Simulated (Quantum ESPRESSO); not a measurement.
# Monolayer T-HfS2, strain -3 %: surface electronic structure, part 4 of 4

How far below the vacuum do the levels of monolayer T-HfS2, strain -3 % lie, and where along the normal do they sit? Spin–orbit coupling is left out of the bands unless a step names it.

Quantum ESPRESSO 7.5; DFT, PBEsol, plane waves, ultrasoft GBRV pseudopotentials, scalar-relativistic.

So far, gap on the k-mesh (eV): step 2 (the crystal that the slab is cut from) 1.15.

## 6. Bands by layer

The bands are solved at chosen points on the fixed potential, and their plane-wave coefficients give each state's share by layer.

bands.in reads:

```
&control
  calculation = 'bands'
  prefix = 'pes'
  outdir = './tmp'
  pseudo_dir = './pp'
  verbosity = 'high'
/
&system
  ibrav = 0
  nat = 3
  ntyp = 2
  ecutwfc = 40.0
  ecutrho = 200.0
  occupations = 'smearing'
  nbnd = 20
  smearing = 'fd'
  degauss = 0.00147
/
&electrons
  conv_thr = 1.8e-08
  mixing_beta = 0.3
  electron_maxstep = 120
  mixing_mode = 'local-TF'
  diago_full_acc = .true.
/
ATOMIC_SPECIES
S 32.0600 s_pbesol_v1.4.uspp.F.UPF
Hf 178.4900 hf_pbesol_v1.uspp.F.UPF
CELL_PARAMETERS angstrom
 3.530474010 0.000000000 0.000000000
 -1.765237000 3.057478750 0.000000000
 0.000000000 0.000000000 17.858803920
ATOMIC_POSITIONS crystal
S 0.333333330 0.666666670 0.582314310
Hf 0.000000000 0.000000000 0.500000000
S 0.666666670 0.333333330 0.417685690
K_POINTS crystal
48
 0.33333333 0.33333333 0.00000000 1
 0.31666667 0.31666667 0.00000000 1
 0.30000000 0.30000000 0.00000000 1
 0.28333333 0.28333333 0.00000000 1
 0.26666667 0.26666667 0.00000000 1
 0.25000000 0.25000000 0.00000000 1
 ! [... 40 more points ...]
 0.36666667 0.26666667 0.00000000 1
 0.35000000 0.30000000 0.00000000 1
```

Launch:

```console
> OMP_NUM_THREADS=1 mpirun -n 4 pw.x -nk 4 -in bands.in > bands.out
```

Log:

```text
[banner, memory and clock lines left out]
Program PWSCF v.7.5 starts

          URL

     Atomic positions and unit cell read from directory:
     ./tmp/pes.save/

     Message from routine setup:
     using ibrav=0 with symmetry is DISCOURAGED, use correct ibrav instead

     G-vector sticks info

     bravais-lattice index     =            0
     lattice parameter (alat)  =       6.6716  a.u.
     unit-cell volume          =    1300.9046 (a.u.)^3
     number of atoms/cell      =            3
     number of atomic types    =            2
     number of electrons       =        24.00
     number of Kohn-Sham states=           20
     kinetic-energy cutoff     =      40.0000  Ry
     charge density cutoff     =     200.0000  Ry
     Exchange-correlation= SLA  PW   PSX  PSC
                           (   1   4  10   8   0   0   0)

     celldm(1)=   6.671629  celldm(2)=   0.000000  celldm(3)=   0.000000
     celldm(4)=   0.000000  celldm(5)=   0.000000  celldm(6)=   0.000000

     crystal axes: (cart. coord. in units of alat)
               a(1) = (   1.000000   0.000000   0.000000 )
               a(2) = (  -0.500000   0.866025   0.000000 )
               a(3) = (   0.000000   0.000000   5.058472 )

     reciprocal axes: (cart. coord. in units 2 pi/alat)
               b(1) = (  1.000000  0.577351 -0.000000 )
               b(2) = (  0.000000  1.154701  0.000000 )
               b(3) = (  0.000000 -0.000000  0.197688 )

     PseudoPot. # 1 for S  read from file:
     ./pp/s_pbesol_v1.4.uspp.F.UPF
     Pseudo is Ultrasoft + core correction, Zval =  6.0
     Generated by new atomic code, or converted to UPF format
     Using radial grid of  907 points,  6 beta functions with:
                l(1) =   0
                l(2) =   0
                l(3) =   1
                l(4) =   1
                l(5) =   2
                l(6) =   2
     Q(r) pseudized with  8 coefficients,  rinner =    1.300   1.300   1.300
                                                       1.300   1.300

     PseudoPot. # 2 for Hf read from file:
     ./pp/hf_pbesol_v1.uspp.F.UPF
     Pseudo is Ultrasoft + core correction, Zval = 12.0
     Generated by new atomic code, or converted to UPF format
     Using radial grid of  921 points,  8 beta functions with:
                l(1) =   0
                l(2) =   0
                l(3) =   0
                l(4) =   1
                l(5) =   1
                l(6) =   2
                l(7) =   2
                l(8) =   3
     Q(r) pseudized with  6 coefficients,  rinner =    1.200   1.200   1.200
                                                       1.200   1.200   1.200
                                                       1.200

     atomic species   valence    mass     pseudopotential
     S                 6.00    32.06000     S ( 1.00)
     Hf               12.00   178.49000     Hf( 1.00)

     12 Sym. Ops., with inversion, found

                                    s                        frac. trans.

      isym =  1     identity

 cryst.   s( 1) = (     1          0          0      )
                  (     0          1          0      )
                  (     0          0          1      )

 cart.    s( 1) = (  1.0000000  0.0000000  0.0000000 )
                  (  0.0000000  1.0000000  0.0000000 )
                  (  0.0000000  0.0000000  1.0000000 )

      isym =  2     180 deg rotation - cart. axis [1,0,0]

 cryst.   s( 2) = (     1          0          0      )
                  (    -1         -1          0      )
                  (     0          0         -1      )

 cart.    s( 2) = (  1.0000000 -0.0000000  0.0000000 )
                  (  0.0000000 -1.0000000  0.0000000 )
                  (  0.0000000  0.0000000 -1.0000000 )

      isym =  3     120 deg rotation - cryst. axis [0,0,1]

 cryst.   s( 3) = (     0          1          0      )
                  (    -1         -1          0      )
                  (     0          0          1      )

 cart.    s( 3) = ( -0.5000000 -0.8660258  0.0000000 )
[...]
isym =  4     120 deg rotation - cryst. axis [0,0,-1]

 cryst.   s( 4) = (    -1         -1          0      )
[...]
cart.    s( 4) = ( -0.5000000  0.8660258  0.0000000 )
[...]
isym =  5     180 deg rotation - cryst. axis [0,1,0]

 cryst.   s( 5) = (    -1         -1          0      )
[...]
cart.    s( 5) = ( -0.5000000 -0.8660258  0.0000000 )
[...]
isym =  6     180 deg rotation - cryst. axis [1,1,0]

 cryst.   s( 6) = (     0          1          0      )
[...]
cart.    s( 6) = ( -0.5000000  0.8660258  0.0000000 )
[...]
isym =  7     inversion

 cryst.   s( 7) = (    -1          0          0      )
[...]
cart.    s( 7) = ( -1.0000000 -0.0000000  0.0000000 )
[...]
isym =  8     inv. 180 deg rotation - cart. axis [1,0,0]

 cryst.   s( 8) = (    -1          0          0      )
[...]
cart.    s( 8) = ( -1.0000000  0.0000000  0.0000000 )
[...]
isym =  9     inv. 120 deg rotation - cryst. axis [0,0,1]

 cryst.   s( 9) = (     0         -1          0      )
[...]
cart.    s( 9) = (  0.5000000  0.8660258  0.0000000 )
[...]
3        S      tau(   3) = (  0.6666667  0.3333333  0.4176857  )

     number of k points=    48  Fermi-Dirac smearing, width (Ry)=  0.0015
                       cart. coord. in units 2pi/alat
        k(    1) = (   0.3333333   0.5773505   0.0000000), wk =   0.0416667
        k(    2) = (   0.3166667   0.5484830   0.0000000), wk =   0.0416667
        k(    3) = (   0.3000000   0.5196155   0.0000000), wk =   0.0416667
        k(    4) = (   0.2833333   0.4907480   0.0000000), wk =   0.0416667
        k(    5) = (   0.2666667   0.4618804   0.0000000), wk =   0.0416667
        k(    6) = (   0.2500000   0.4330129   0.0000000), wk =   0.0416667
        k(    7) = (   0.2333333   0.4041454   0.0000000), wk =   0.0416667
        k(    8) = (   0.2166667   0.3752779   0.0000000), wk =   0.0416667
        k(    9) = (   0.2000000   0.3464103   0.0000000), wk =   0.0416667
        k(   10) = (   0.1833333   0.3175428   0.0000000), wk =   0.0416667
[...]
cryst. coord.
[...]
k(   44) = (   0.4166667   0.1666667   0.0000000), wk =   0.0416667
        k(   45) = (   0.4000000   0.2000000   0.0000000), wk =   0.0416667
        k(   46) = (   0.3833333   0.2333333   0.0000000), wk =   0.0416667
        k(   47) = (   0.3666667   0.2666667   0.0000000), wk =   0.0416667
        k(   48) = (   0.3500000   0.3000000   0.0000000), wk =   0.0416667

     Dense  grid:    61975 G-vectors     FFT dimensions: (  32,  32, 160)

     Smooth grid:    44529 G-vectors     FFT dimensions: (  27,  27, 135)

     Dynamical RAM for                 wfc:       1.70 MB

     Dynamical RAM for     wfc (w. buffer):       1.70 MB

     Dynamical RAM for           str. fact:       1.89 MB

     Dynamical RAM for           local pot:       0.00 MB

     Dynamical RAM for          nlocal pot:       5.26 MB

     Dynamical RAM for                qrad:       5.45 MB

     Dynamical RAM for          rho,v,vnew:       6.59 MB

     Dynamical RAM for           G-vectors:       3.89 MB

     Dynamical RAM for          h,s,v(r/c):       0.07 MB

     Dynamical RAM for          <psi|beta>:       0.02 MB

     Dynamical RAM for                 psi:       3.39 MB

     Dynamical RAM for                hpsi:       3.39 MB

     Dynamical RAM for                spsi:       3.39 MB

     Dynamical RAM for      wfcinit/wfcrot:       3.40 MB

     Dynamical RAM for           addusdens:      90.54 MB

     Check: negative core charge=   -0.000015

     The potential is recalculated from file :
     ./tmp/pes.save/charge-density

     negative rho (up, down):  1.122E-01 0.000E+00
     Starting wfcs are   21 randomized atomic wfcs

     Band Structure Calculation
     Davidson diagonalization with overlap

     Computing kpt #:     1  of    12 on this pool

     Computing kpt #:     2  of    12 on this pool

     Computing kpt #:     3  of    12 on this pool

     Computing kpt #:     4  of    12 on this pool

     Computing kpt #:     5  of    12 on this pool

     Computing kpt #:     6  of    12 on this pool

     Computing kpt #:     7  of    12 on this pool

     Computing kpt #:     8  of    12 on this pool

     Computing kpt #:     9  of    12 on this pool

     Computing kpt #:    10  of    12 on this pool

     Computing kpt #:    11  of    12 on this pool

     Computing kpt #:    12  of    12 on this pool

     ethr =  7.50E-11,  avg # of iterations = 61.7

     End of band structure calculation

          k = 0.3333 0.5774 0.0000 (  5535 PWs)   bands (ev):

   -63.2966 -32.0739 -32.0739 -31.9646 -13.0766 -13.0766  -5.5348  -5.2896
    -5.2896  -3.6637  -3.6637  -3.5620   1.3433   2.0212   2.0212   4.4987
     4.4987   6.3595   7.5023   7.8216

          k = 0.3167 0.5485 0.0000 (  5541 PWs)   bands (ev):

   -63.2966 -32.0866 -32.0599 -31.9649 -13.1064 -13.0550  -5.6310  -5.2916
    -5.1621  -3.7367  -3.6629  -3.4917   1.3044   1.8912   2.1980   4.2761
     4.7379   6.3572   7.3261   7.6680

          k = 0.3000 0.5196 0.0000 (  5557 PWs)   bands (ev):

   -63.2967 -32.0966 -32.0455 -31.9656 -13.1346 -13.0536  -5.7491  -5.2854
    -4.9640  -3.8249  -3.6898  -3.3794   1.2339   1.7613   2.4142   4.0753
     4.9921   6.3484   7.0564   7.4024

          k = 0.2833 0.4907 0.0000 (  5551 PWs)   bands (ev):

   -63.2970 -32.1031 -32.0311 -31.9669 -13.1606 -13.0752  -5.8239  -5.2756
    -4.7620  -3.8906  -3.7463  -3.2540   1.1629   1.6342   2.6147   3.9189
     5.2356   6.3297   6.7842   7.0952

          k = 0.2667 0.4619 0.0000 (  5557 PWs)   bands (ev):

   -63.2973 -32.1060 -32.0168 -31.9687 -13.1837 -13.1214  -5.8466  -5.2669
    -4.5704  -3.9227  -3.8298  -3.1191   1.0953   1.5115   2.7664   3.8187
     5.4201   6.2894   6.5485   6.8068

          k = 0.2500 0.4330 0.0000 (  5555 PWs)   bands (ev):

[...]
5.4590   6.1830   6.4087   6.5922

          k = 0.2333 0.4041 0.0000 (  5553 PWs)   bands (ev):

[...]
5.3087   5.9600   6.3502   6.4906

          k = 0.2167 0.3753 0.0000 (  5557 PWs)   bands (ev):

[...]
5.0476   5.6740   6.2297   6.4400

          k = 0.2000 0.3464 0.0000 (  5539 PWs)   bands (ev):

[...]
4.7473   5.3791   6.0056   6.3345

          k = 0.1833 0.3175 0.0000 (  5547 PWs)   bands (ev):

[...]
4.4411   5.0950   5.7333   6.1421

[...]
k = 0.4167 0.4330 0.0000 (  5560 PWs)   bands (ev):

[...]
5.0443   5.7554   6.3381   7.4420

          k = 0.4000 0.4619 0.0000 (  5554 PWs)   bands (ev):

[...]
5.0760   6.1274   6.3604   7.4695

          k = 0.3833 0.4907 0.0000 (  5558 PWs)   bands (ev):

[...]
-4.6417  -3.8706  -3.7591  -3.2754   0.8627   2.2057   2.3677   4.0494
     5.0304   6.3625   6.5138   7.5724

          k = 0.3667 0.5196 0.0000 (  5544 PWs)   bands (ev):

   -63.2967 -32.1004 -32.0428 -31.9654 -13.1633 -13.0158  -5.8347  -5.2495
    -4.9146  -3.7978  -3.7231  -3.3781   1.0967   2.0528   2.2652   4.1385
     4.9044   6.3590   6.9028   7.7147

          k = 0.3500 0.5485 0.0000 (  5543 PWs)   bands (ev):

   -63.2966 -32.0875 -32.0591 -31.9649 -13.1142 -13.0461  -5.6513  -5.2762
    -5.1572  -3.7178  -3.6867  -3.4874   1.2781   1.9682   2.1477   4.2933
     4.7176   6.3586   7.2736   7.8245

     XML data file, pseudopotentials, collected wavefunctions

                                        0.00s GPU  (     838 calls)
```

Wall time 48 s (4 MPI ranks of Arm Neoverse N1, shared host).

A(k,E), total over k along the path and E. Zero: valence-band maximum.

Ten even steps from '_' (0.0 eV⁻¹) to '@' (3.7 eV⁻¹), each cell a mean:
```
______..--====##++**@@++==++%%**====--______________________
____--======--__________________________::##%%%%%%##--______
++==________..--..________________..++@@##::______..++####++
====--..________--==__________::++##--__________________..--
====++**##++==::....--======****--______________________====
________..--++**%%%%%%@@@@@@##--____________________::--____
______________________________..====::..__________==::______
____________________________________..--====--====__________
________________________..__________________________________
____________________--##%%%%++::____________________________
__________::====++%%@@..____####%%%%**::..__________________
____..==--....==----..======..--____..**%%%%####**==::______
%%**==....======--______________==..________......==++==**%%
==**##%%%%++----====--++##++--====##**==++%%%%%%%%##@@####==
__..==--======--..--++==::==++==....--==--..::--::....--..__
%%%%==----**%%##--..____________--++========--::--======##%%
==========::__..------..__..----==----==..______________==++
____________________..::==--..__________--==..____::====____
____________________________________________--==--::________
____________________________________________________________
____________________________________________________________
____________________________________________________________
```
Columns: k along the path (Å⁻¹) from 0 to 2.81; rows upwards: E (eV) from -7.24 to 5.18.

A(k,E), top over k along the path and E. Zero: valence-band maximum.

Ten even steps from '0' (0.00 eV⁻¹) to '9' (1.15 eV⁻¹), each cell a mean:
```
000122354473336433200000000000
000001100000000000000110010000
210000010000000000232000001222
121000001200000133100000000001
112343210023234310000000000011
000001234432232100000000001100
000000000000000022100000021000
000000000000000000022222200000
000000000000100000000000000000
000000000038995200000000000000
000002445791007788621011000000
002541143314441300168877642000
874114443000000041000011145468
467774322223432236534677768764
014334420232123310342112211310
763235752000000023334332344467
434432012221002333231000000034
000000000002321000002310023300
000000000000000000000023310000
000000000000000000000000000000
000000000000000000000000000000
000000000000000000000000000000
```
Columns: k along the path (Å⁻¹) from 0 to 2.81; rows upwards: E (eV) from -7.24 to 5.18.

A(k,E), middle over k along the path and E. Zero: valence-band maximum.

Values in eV⁻¹, 12 rows by 16 columns, each cell a mean:
```
0.04 0.49 0.91 0.53 0.40 0.28 0.05 0.16 0.30 0.27 0.08 0.71 1.32 0.85 0.11 0.03
0.93 0.26 0.05 0.29 0.32 0.04 0.02 0.02 0.10 0.70 1.07 0.58 0.11 0.41 1.07 0.96
0.53 0.68 0.79 0.74 0.78 0.79 0.37 0.61 0.67 0.13 0.02 0.01 0.01 0.01 0.20 0.49
0.01 0.02 0.03 0.06 0.09 0.30 0.88 0.63 0.41 0.34 0.26 0.05 0.03 0.31 0.20 0.01
0.01 0.01 0.01 0.01 0.01 0.01 0.04 0.02 0.01 0.02 0.07 0.25 0.26 0.04 0.01 0.01
0.01 0.01 0.03 0.10 0.14 0.25 0.09 0.19 0.22 0.20 0.07 0.03 0.03 0.01 0.01 0.01
0.17 0.16 0.12 0.16 0.18 0.07 0.15 0.09 0.09 0.05 0.19 0.26 0.25 0.27 0.19 0.17
0.37 0.47 0.50 0.33 0.24 0.47 0.65 0.60 0.34 0.33 0.39 0.41 0.44 0.39 0.47 0.39
0.42 0.25 0.35 0.55 0.48 0.13 0.03 0.05 0.39 0.58 0.28 0.16 0.12 0.14 0.18 0.38
0.06 0.15 0.05 0.02 0.07 0.30 0.36 0.33 0.20 0.03 0.17 0.22 0.20 0.19 0.19 0.09
0.00 0.00 0.00 0.00 0.00 0.01 0.01 0.01 0.00 0.00 0.00 0.01 0.04 0.02 0.01 0.00
0.00 0.00 0.00 0.00 0.00 0.00 0.00 0.00 0.00 0.00 0.00 0.00 0.00 0.00 0.00 0.00
```
Columns: k along the path (Å⁻¹) from 0 to 2.81; rows upwards: E (eV) from -7.24 to 5.18.

Peaks of A(k,E) at the labelled points: for each region the eleven nearest the zero at most, each over 6 % of that point's highest, and the highest may be left out; weight and spread sum the levels within three half widths or 0.3 eV, so near peaks share levels. Peaks of the spectral function, the first 40 of 63 rows:

```csv
point,weight on,E (eV),A (1/eV),weight near the peak,rms spread of levels (eV)
K,total,-4.01,6.831,3,0.116
K,total,-3.77,12.6,3,0.116
K,total,-2.13,13.97,3,0.048
K,total,-2.05,9.018,3,0.048
K,total,2.87,6.429,1,0
K,total,3.55,12.77,2,0
K,top,-4.01,2.02,0.833,0.117
K,top,-3.77,3.382,0.833,0.117
K,top,-2.13,3.981,0.929,0.05
K,top,-2.05,3.073,0.929,0.05
K,top,2.87,0.564,0.087,0
K,top,3.55,1.88,0.295,0
K,middle,-4.01,0.982,0.513,0.109
K,middle,-3.77,2.337,0.513,0.109
K,middle,-2.13,3.473,0.595,0.03
K,middle,2.87,3.544,0.552,0
K,middle,3.55,6.568,1.028,0
Γ,total,-4.51,6.225,1,0
Γ,total,-2.69,12.72,2,0
Γ,total,-1.21,6.402,1,0
Γ,total,0.01,12.62,2,0
Γ,total,1.97,12.46,2,0
Γ,total,2.55,6.382,1,0
Γ,total,4.91,6.419,1,0
Γ,top,-4.51,1.555,0.25,0
Γ,top,-2.69,2.483,0.39,0
Γ,top,-1.21,1.827,0.286,0
Γ,top,0.01,4.586,0.728,0
Γ,top,1.97,1.066,0.169,0
Γ,top,2.55,1.479,0.234,0
Γ,top,4.91,1.479,0.23,0
Γ,middle,-4.51,2.349,0.378,0
Γ,middle,-2.69,4.156,0.654,0
Γ,middle,-1.21,0.956,0.149,0
Γ,middle,0.01,0.577,0.09,0
Γ,middle,1.97,6.484,1.044,0
Γ,middle,2.55,1.475,0.227,0
M,total,-5.15,6.326,1,0
M,total,-3.33,6.434,1,0
M,total,-2.65,8.092,2,0.043
```

States with weight above 0.08 nearest the zero at K of the zone, within the window kept, -5.2 to 5.3 eV (levels that the program groups as degenerate share a row):

```csv
E (eV),"weight, total","weight, top","weight, middle"
-4.01,1.00,0.30,0.14
-3.77,2.00,0.54,0.37
-2.14,2.00,0.55,0.54
-2.04,1.00,0.38,0.06
2.87,1.00,0.09,0.55
3.55,2.00,0.29,1.03
```

States with weight above 0.08 nearest the zero at Γ of the zone, within the window kept, -5.2 to 5.3 eV (levels that the program groups as degenerate share a row):

```csv
E (eV),"weight, total","weight, top","weight, middle"
-4.52,1.00,0.25,0.38
-2.69,2.00,0.39,0.65
-1.21,1.00,0.29,0.15
0.00,2.00,0.73,0.09
1.97,2.00,0.17,1.04
2.55,1.00,0.23,0.23
4.90,1.00,0.23,0.03
```

States with weight above 0.08 nearest the zero at M of the zone, within the window kept, -5.2 to 5.3 eV (levels that the program groups as degenerate share a row):

```csv
E (eV),"weight, total","weight, top","weight, middle"
-5.16,1.00,0.26,0.23
-3.34,1.00,0.33,0.13
-2.67,1.00,0.27,0.28
-2.58,1.00,0.26,0.16
-1.53,1.00,0.30,0.20
-1.08,1.00,0.34,0.10
0.91,1.00,0.20,0.31
4.36,1.00,0.02,0.81
4.55,1.00,0.04,0.70
```

## 7. What came out

```yaml
ionisation_potential: 6.18 eV
electron_affinity_kohn_sham: 5.27 eV
```

The valence top of monolayer T-HfS2, strain -3 % lies 6.18 eV below the vacuum and the lowest empty level 5.27 eV. The gap on the path is indirect, from Γ to M. The structure comes from a computed Materials Project entry, not from a measurement. The strain counts from the parent's lattice, not from this functional's own. Spin–orbit coupling is left out, which matters for the heavy atoms here. The affinity uses the Kohn–Sham gap, which is too small, so the true affinity is lower and the true ionisation potential usually higher.

[Logs are printed without paths, hosts, clocks, repeated set-up lines and the standing remarks that a program may print on its own settings, such as how far it seeks lower states.]

[Hosts, paths, dates, database ids (printed as entryN), source tags and the programs' standing remarks are cut or masked in the printed files.]

[Maps of the electrostatic potential energy from the unnamed code leave out the sawtooth potential of an applied field or a dipole correction, so their vacuum need not be flat; work functions include it.]
